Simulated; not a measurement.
# Magnetic state of NaNiO2 from several starts, part 2 of 2

A self-consistent run ends on one state, which hangs on the start. Several orders of NaNiO2 are therefore started and their energies compared.

Plane-wave spin-polarised DFT; first run at PBEsol with U = 6 eV on Ni d; each input names its own settings.

So far, largest site moment (μB): step 2 (order 1, typed as ferro ++) 1.32; step 3 (order 2, typed as antiferro q=(0,1/2,0) +−+−) 1.33; step 4 (order 3, typed as antiferro q=(0,1/2,1/2) +−+−) 1.33.

### Step 5. Order 4, typed as antiferro +−

Level of this step: PBEsol with U = 6 eV on Ni d; plane-wave spin-polarised DFT, collinear, default PAW files, self-consistent single point.

A self-consistent run from these starting moments shows which magnetic state they lead to.

The shells start from the occupation matrices of the lowest run so far, in the hope that the orders share one orbital state.

The input, input.yaml:

```yaml
crystal:
  lattice:
    - [2.998778031, 0.0, 0.0]
    - [-1.4993890155, 2.5970179552, 0.0]
    - [0.0, 0.0, 10.679021]
  atoms:
    - { symbol: Na, position: [0.33333333, 0.66666667, 0.75] }
    - { symbol: Na, position: [0.66666667, 0.33333333, 0.25] }
    - { symbol: Ni, position: [0.0, 0.0, 0.0], spin: 2.0 }
    - { symbol: Ni, position: [0.0, 0.0, 0.5], spin: -2.0 }
    - { symbol: O, position: [0.66666667, 0.33333333, 0.902896] }
    - { symbol: O, position: [0.33333333, 0.66666667, 0.097104] }
    - { symbol: O, position: [0.33333333, 0.66666667, 0.402896] }
    - { symbol: O, position: [0.66666667, 0.33333333, 0.597104] }
magnetization:
  spin_polarized: true
kpoints:
  mp_grid: { grid: [10, 10, 2] }
hamiltonian:
  xc: pbesol
  hubbard:
    occupation_matrices:
      a2_more:
        matrix:
          - [0.9955, 0.0, 0.0, 0.0, 0.0]
          - [0.0, 0.9411, 0.0, 0.0, -0.0397]
          - [0.0, 0.0, 0.9411, -0.0397, 0.0]
          - [0.0, 0.0, -0.0397, 0.9658, 0.0]
          - [0.0, -0.0397, 0.0, 0.0, 0.9658]
      a2_less:
        matrix:
          - [0.9962, 0.0, 0.0, 0.0, 0.0]
          - [0.0, 0.53, 0.0, 0.0, -0.3654]
          - [0.0, 0.0, 0.53, -0.3654, 0.0]
          - [0.0, 0.0, -0.3654, 0.7114, 0.0]
          - [0.0, -0.3654, 0.0, 0.0, 0.7114]
      a3_more:
        matrix:
          - [0.9955, 0.0, 0.0, 0.0, 0.0]
          - [0.0, 0.9411, 0.0, 0.0, 0.0397]
          - [0.0, 0.0, 0.9411, 0.0397, 0.0]
          - [0.0, 0.0, 0.0397, 0.9658, 0.0]
          - [0.0, 0.0397, 0.0, 0.0, 0.9658]
      a3_less:
        matrix:
          - [0.9962, 0.0, 0.0, 0.0, 0.0]
          - [0.0, 0.53, 0.0, 0.0, 0.3654]
          - [0.0, 0.0, 0.53, 0.3654, 0.0]
          - [0.0, 0.0, 0.3654, 0.7114, 0.0]
          - [0.0, 0.3654, 0.0, 0.0, 0.7114]
    sites:
      - { site: 2, l: d, u_eff: 6.0, starting_ns: [{ spin: up, occupation_matrix: a2_more }, { spin: down, occupation_matrix: a2_less }] }
      - { site: 3, l: d, u_eff: 6.0, starting_ns: [{ spin: up, occupation_matrix: a3_less }, { spin: down, occupation_matrix: a3_more }] }
    projectors: ortho-atomic
scf:
  occupations: { method: fermi_dirac, width: 0.1 }
  lower_state_search: "off"
checkpoint:
  write: ground.run
  compress: false
  write_wavefunctions: false
  write_every: 100000
```

Started as:

```sh
dft run input.yaml --threads 4 --pin off --max-ram 8192MiB --backend cpu --events-out ev --progress --plain --runs-dir out
```

Numbers of over 12 decimals in the logs are rounded to 6 here.

What it wrote:

```text
[...]
Crystal: 8 atoms, lattice volume = 83.167 Å³
Basis set: ecut = 420 eV, 1559 PW (Γ)
Bands: 50, of which v1, the nominal top of the filled ones, is band 39 counted from 1 (38 counted from 0)
Symmetry: 12 space group operations
[...]
k-points: 28 of 200
[...]
Starting moments: Σ|m| = 4 μB on 2 of 8 sites
[...]
Free energy (F): -16799.359356 eV
[...]
Internal energy: -16799.223945 eV  (E = F + TS)
E sigma→0 (E₀):  -16799.291651 eV
Entropy (-TS):   -0.135411 eV (-16.926 meV/atom)
Fermi energy:    8.274513 eV
[...]
--- Specified on-site occupations, and those of the state reported ---
  electrons in the specified blocks: 16.5766 specified, 16.5776 found
[...]
Occupation matrices written to <dir>
[key lines of the parts left out:]
SCF converged after 18 iterations
Magnetization: -0.0000 μB (39.0000 up, 39.0000 down)
```

Run time: 5.8 s. Hardware: 4 threads of Arm Neoverse V1, shared host; peak memory 0.54 GiB; 22 s of CPU time.

The run ends antiferromagnetic, with moments up to 1.32 μB, 3.92 meV an atom above the first run in free energy.

### Step 6. Start 5: antiferro q=(0,1/2,0) +−−+

The shells start from the occupation matrices of the lowest run so far, in the hope that the orders share one orbital state.

This order needs a doubled cell of 16 atoms.

The input, input.yaml:

```yaml
crystal:
  lattice:
    - [2.998778031, 0.0, 0.0]
    - [-2.998778031, 5.1940359104, 0.0]
    - [0.0, 0.0, 10.679021]
  atoms:
    - { symbol: Na, position: [0.33333333, 0.333333335, 0.75] }
    - { symbol: Na, position: [0.33333333, 0.833333335, 0.75] }
    - { symbol: Na, position: [0.66666667, 0.166666665, 0.25] }
    - { symbol: Na, position: [0.66666667, 0.666666665, 0.25] }
    - { symbol: Ni, position: [0.0, 0.0, 0.0], spin: 2.0 }
    - { symbol: Ni, position: [0.0, 0.5, 0.0], spin: -2.0 }
    - { symbol: Ni, position: [0.0, 0.0, 0.5], spin: -2.0 }
    - { symbol: Ni, position: [0.0, 0.5, 0.5], spin: 2.0 }
    - { symbol: O, position: [0.66666667, 0.166666665, 0.902896] }
    - { symbol: O, position: [0.66666667, 0.666666665, 0.902896] }
    - { symbol: O, position: [0.33333333, 0.333333335, 0.097104] }
    - { symbol: O, position: [0.33333333, 0.833333335, 0.097104] }
    - { symbol: O, position: [0.33333333, 0.333333335, 0.402896] }
    - { symbol: O, position: [0.33333333, 0.833333335, 0.402896] }
    - { symbol: O, position: [0.66666667, 0.166666665, 0.597104] }
    - { symbol: O, position: [0.66666667, 0.666666665, 0.597104] }
magnetization:
  spin_polarized: true
kpoints:
  mp_grid: { grid: [10, 5, 2] }
hamiltonian:
  xc: pbesol
  hubbard:
    occupation_matrices:
      a2_more:
        matrix:
          - [0.9955, 0.0, 0.0, 0.0, 0.0]
          - [0.0, 0.9411, 0.0, 0.0, -0.0397]
          - [0.0, 0.0, 0.9411, -0.0397, 0.0]
          - [0.0, 0.0, -0.0397, 0.9658, 0.0]
          - [0.0, -0.0397, 0.0, 0.0, 0.9658]
      a2_less:
        matrix:
          - [0.9962, 0.0, 0.0, 0.0, 0.0]
          - [0.0, 0.53, 0.0, 0.0, -0.3654]
          - [0.0, 0.0, 0.53, -0.3654, 0.0]
          - [0.0, 0.0, -0.3654, 0.7114, 0.0]
          - [0.0, -0.3654, 0.0, 0.0, 0.7114]
      a3_more:
        matrix:
          - [0.9955, 0.0, 0.0, 0.0, 0.0]
          - [0.0, 0.9411, 0.0, 0.0, 0.0397]
          - [0.0, 0.0, 0.9411, 0.0397, 0.0]
          - [0.0, 0.0, 0.0397, 0.9658, 0.0]
          - [0.0, 0.0397, 0.0, 0.0, 0.9658]
      a3_less:
        matrix:
          - [0.9962, 0.0, 0.0, 0.0, 0.0]
          - [0.0, 0.53, 0.0, 0.0, 0.3654]
          - [0.0, 0.0, 0.53, 0.3654, 0.0]
          - [0.0, 0.0, 0.3654, 0.7114, 0.0]
          - [0.0, 0.3654, 0.0, 0.0, 0.7114]
    sites:
      - { site: 4, l: d, u_eff: 6.0, starting_ns: [{ spin: up, occupation_matrix: a2_more }, { spin: down, occupation_matrix: a2_less }] }
      - { site: 5, l: d, u_eff: 6.0, starting_ns: [{ spin: up, occupation_matrix: a2_less }, { spin: down, occupation_matrix: a2_more }] }
      - { site: 6, l: d, u_eff: 6.0, starting_ns: [{ spin: up, occupation_matrix: a3_less }, { spin: down, occupation_matrix: a3_more }] }
      - { site: 7, l: d, u_eff: 6.0, starting_ns: [{ spin: up, occupation_matrix: a3_more }, { spin: down, occupation_matrix: a3_less }] }
    projectors: ortho-atomic
scf:
  occupations: { method: fermi_dirac, width: 0.1 }
  lower_state_search: "off"
checkpoint:
  write: ground.run
  compress: false
  write_wavefunctions: false
  write_every: 100000
```

What it wrote:

```text
[...]
Crystal: 16 atoms, lattice volume = 166.334 Å³
Basis set: ecut = 420 eV, 3185 PW (Γ)
Bands: 99, of which v1, the nominal top of the filled ones, is band 78 counted from 1 (77 counted from 0)
Symmetry: 8 space group operations
[...]
k-points: 36 of 100
[...]
Starting moments: Σ|m| = 8 μB on 4 of 16 sites
[...]
Free energy (F): -33598.596424 eV
[...]
Internal energy: -33598.290864 eV  (E = F + TS)
E sigma→0 (E₀):  -33598.443644 eV
Entropy (-TS):   -0.305559 eV (-19.097 meV/atom)
Fermi energy:    8.261920 eV
[...]
--- Specified on-site occupations, and those of the state reported ---
  electrons in the specified blocks: 33.1532 specified, 33.1658 found
[...]
Occupation matrices written to <dir>
[key lines of the parts left out:]
SCF converged after 18 iterations
Magnetization: -0.0000 μB (78.0000 up, 78.0000 down)
```

Elapsed: 33 s, on 4 threads; peak memory 1.4 GiB; 2.2 min of CPU time.

The run ends antiferromagnetic, with moments up to 1.33 μB, 11.6 meV an atom above the first run in free energy.

### Step 7. Start 6: antiferro q=(0,0,1/2) +−+−

To compare like with like, the orbital state of the lowest run so far is carried over.

The cell is doubled to 16 atoms to hold this order.

This run holds the same structure in another cell (b 5.998 → 2.999 Å, c 10.679 → 21.358 Å).

The input, input.yaml:

```yaml
crystal:
  lattice:
    - [2.998778031, 0.0, 0.0]
    - [-1.4993890155, 2.5970179552, 0.0]
    - [0.0, 0.0, 21.358042]
  atoms:
    - { symbol: Na, position: [0.33333333, 0.66666667, 0.375] }
    - { symbol: Na, position: [0.33333333, 0.66666667, 0.875] }
    - { symbol: Na, position: [0.66666667, 0.33333333, 0.125] }
    - { symbol: Na, position: [0.66666667, 0.33333333, 0.625] }
    - { symbol: Ni, position: [0.0, 0.0, 0.0], spin: 2.0 }
    - { symbol: Ni, position: [0.0, 0.0, 0.5], spin: -2.0 }
    - { symbol: Ni, position: [0.0, 0.0, 0.25], spin: 2.0 }
    - { symbol: Ni, position: [0.0, 0.0, 0.75], spin: -2.0 }
    - { symbol: O, position: [0.66666667, 0.33333333, 0.451448] }
    - { symbol: O, position: [0.66666667, 0.33333333, 0.951448] }
    - { symbol: O, position: [0.33333333, 0.66666667, 0.048552] }
    - { symbol: O, position: [0.33333333, 0.66666667, 0.548552] }
    - { symbol: O, position: [0.33333333, 0.66666667, 0.201448] }
    - { symbol: O, position: [0.33333333, 0.66666667, 0.701448] }
    - { symbol: O, position: [0.66666667, 0.33333333, 0.298552] }
    - { symbol: O, position: [0.66666667, 0.33333333, 0.798552] }
magnetization:
  spin_polarized: true
kpoints:
  mp_grid: { grid: [10, 10, 1] }
hamiltonian:
  xc: pbesol
  hubbard:
    occupation_matrices:
      a2_more:
        matrix:
          - [0.9955, 0.0, 0.0, 0.0, 0.0]
          - [0.0, 0.9411, 0.0, 0.0, -0.0397]
          - [0.0, 0.0, 0.9411, -0.0397, 0.0]
          - [0.0, 0.0, -0.0397, 0.9658, 0.0]
          - [0.0, -0.0397, 0.0, 0.0, 0.9658]
      a2_less:
        matrix:
          - [0.9962, 0.0, 0.0, 0.0, 0.0]
          - [0.0, 0.53, 0.0, 0.0, -0.3654]
          - [0.0, 0.0, 0.53, -0.3654, 0.0]
          - [0.0, 0.0, -0.3654, 0.7114, 0.0]
          - [0.0, -0.3654, 0.0, 0.0, 0.7114]
      a3_more:
        matrix:
          - [0.9955, 0.0, 0.0, 0.0, 0.0]
          - [0.0, 0.9411, 0.0, 0.0, 0.0397]
          - [0.0, 0.0, 0.9411, 0.0397, 0.0]
          - [0.0, 0.0, 0.0397, 0.9658, 0.0]
          - [0.0, 0.0397, 0.0, 0.0, 0.9658]
      a3_less:
        matrix:
          - [0.9962, 0.0, 0.0, 0.0, 0.0]
          - [0.0, 0.53, 0.0, 0.0, 0.3654]
          - [0.0, 0.0, 0.53, 0.3654, 0.0]
          - [0.0, 0.0, 0.3654, 0.7114, 0.0]
          - [0.0, 0.3654, 0.0, 0.0, 0.7114]
    sites:
      - { site: 4, l: d, u_eff: 6.0, starting_ns: [{ spin: up, occupation_matrix: a2_more }, { spin: down, occupation_matrix: a2_less }] }
      - { site: 5, l: d, u_eff: 6.0, starting_ns: [{ spin: up, occupation_matrix: a2_less }, { spin: down, occupation_matrix: a2_more }] }
      - { site: 6, l: d, u_eff: 6.0, starting_ns: [{ spin: up, occupation_matrix: a3_more }, { spin: down, occupation_matrix: a3_less }] }
      - { site: 7, l: d, u_eff: 6.0, starting_ns: [{ spin: up, occupation_matrix: a3_less }, { spin: down, occupation_matrix: a3_more }] }
    projectors: ortho-atomic
scf:
  occupations: { method: fermi_dirac, width: 0.1 }
  lower_state_search: "off"
checkpoint:
  write: ground.run
  compress: false
  write_wavefunctions: false
  write_every: 100000
```

What it wrote:

```text
[...]
Crystal: 16 atoms, lattice volume = 166.334 Å³
Basis set: ecut = 420 eV, 3131 PW (Γ)
Bands: 99, of which v1, the nominal top of the filled ones, is band 78 counted from 1 (77 counted from 0)
Symmetry: 12 space group operations
[...]
k-points: 14 of 100 (time reversal used)
[...]
Starting moments: Σ|m| = 8 μB on 4 of 16 sites
[...]
Free energy (F): -33598.751455 eV
[...]
Internal energy: -33598.497619 eV  (E = F + TS)
E sigma→0 (E₀):  -33598.624537 eV
Entropy (-TS):   -0.253836 eV (-15.865 meV/atom)
Fermi energy:    8.288398 eV
[...]
--- Specified on-site occupations, and those of the state reported ---
  electrons in the specified blocks: 33.1532 specified, 33.1543 found
[...]
Occupation matrices written to <dir>
[key lines of the parts left out:]
SCF converged after 18 iterations
Magnetization: 0.0000 μB (78.0000 up, 78.0000 down)
```

Run time: 12 s. Hardware: 4 threads; peak memory 0.85 GiB.

The run ends antiferromagnetic, with moments up to 1.32 μB, 1.87 meV an atom above the first run in free energy.

### Step 8. Ranking

Lowest of the starts tried; no proof of the ground state. Ranking, by row:

```tsv
typed order	final state	order kept	energy over the lowest (meV an atom)	energy (meV a magnetic atom)	largest moment (μB)	net moment (μB a cell)	atoms
ferro ++	ferromagnetic	yes	0	0	1.324	2	8
antiferro q=(0,0,1/2) +-+-	antiferromagnetic	yes	1.87	7.479	1.322	0	16
antiferro +-	antiferromagnetic	yes	3.916	15.66	1.319	0	8
antiferro q=(0,1/2,0) +-+-	antiferromagnetic	yes	9.909	39.63	1.331	0	16
antiferro q=(0,1/2,1/2) +-+-	antiferromagnetic	yes	10.78	43.14	1.33	0	16
antiferro q=(0,1/2,0) +--+	antiferromagnetic	yes	11.56	46.24	1.329	0	16
```

### Step 9. Do the couplings give these energies?

Couplings from a run on the lowest state (constrained moments), the nearest shells, then any above a tenth of the largest J:

```tsv
pair	distance (Å)	mean J (meV)	range within the shell (meV)
Ni–Ni	3.00	3.56	0
Ni–Ni	5.19	0.0225	0
Ni–Ni	5.34	2.01	0
Ni–Ni	6.00	3.77	0
Ni–Ni	6.12	0.270	0
Ni–Ni	7.45	-0.00325	0
Ni–Ni	7.93	-0.0232	0
Ni–Ni	8.03	0.0034	0
```

With E = −Σ J e·e over ordered pairs, summed pair by pair out to 11.88 Å, the orders cost (meV a magnetic atom):

```tsv
typed order	self-consistent	from the couplings
ferro ++	0.0	0.0
antiferro q=(0,0,1/2) +-+-	7.5	7.1
antiferro +-	15.7	14.2
antiferro q=(0,1/2,0) +-+-	39.6	32.6
antiferro q=(0,1/2,1/2) +-+-	43.1	35.7
antiferro q=(0,1/2,0) +--+	46.2	38.7
```

### Step 10. Results

| Quantity | Value |
| --- | --- |
| lowest state found | ferromagnetic (typed ferro ++) |
| largest site moment in that state | 1.32 μB |
| net moment a cell in that state | 2 μB |
| next state | antiferromagnetic, 7.48 meV a magnetic atom higher |

**Reading.** Of the runs that finished, the ferromagnetic state from the start «ferro ++» lies lowest, with moments up to 1.32 μB, 7.5 meV a magnetic atom below the next, an antiferromagnetic state. The moments on Ni change by no more than 1 % between the orders, so they keep their size. The couplings rank the orders as the self-consistent runs do; the largest miss is 7.55 meV, on an order at 46.2 meV. These are free energies at a smearing of 0.1 eV; extrapolated to zero width the step to the next state is 8.80 meV a magnetic atom.

**Limits.** The k meshes of the cells are not all equivalent, which blurs small differences. Only free energies at a smearing of 0.1 eV are compared; with states at the Fermi level the differences shift at zero width. Only 6 distinct end states were reached, which is no proof of the ground state: further patterns and wavevectors are not in the ranking. The cell is a computed entry of a database, at its computed volume; whether it is the phase that this substance takes at low temperature was not checked, so the results belong to this structure alone. This state has no gap, for one spin at least. Whether the real crystal is a metal was not checked: correlation or a distortion that this level or cell lacks can open a gap in such compounds, and a U can create order in a metal.

[Logs and program files are shortened in this print: banners, set-up blocks, solver, clock and traceback lines can be left out without a mark of their own.]

[Logs are printed without paths, hosts, clocks, repeated set-up lines and the standing remarks that a program may print on its own settings, such as how far it seeks lower states.]

[Hosts, paths, dates, database ids (printed as entryN), source tags and the programs' standing remarks are cut or masked in the printed files.]

[Where a cell is said to come from a database of computed structures, the database is the Materials Project.]
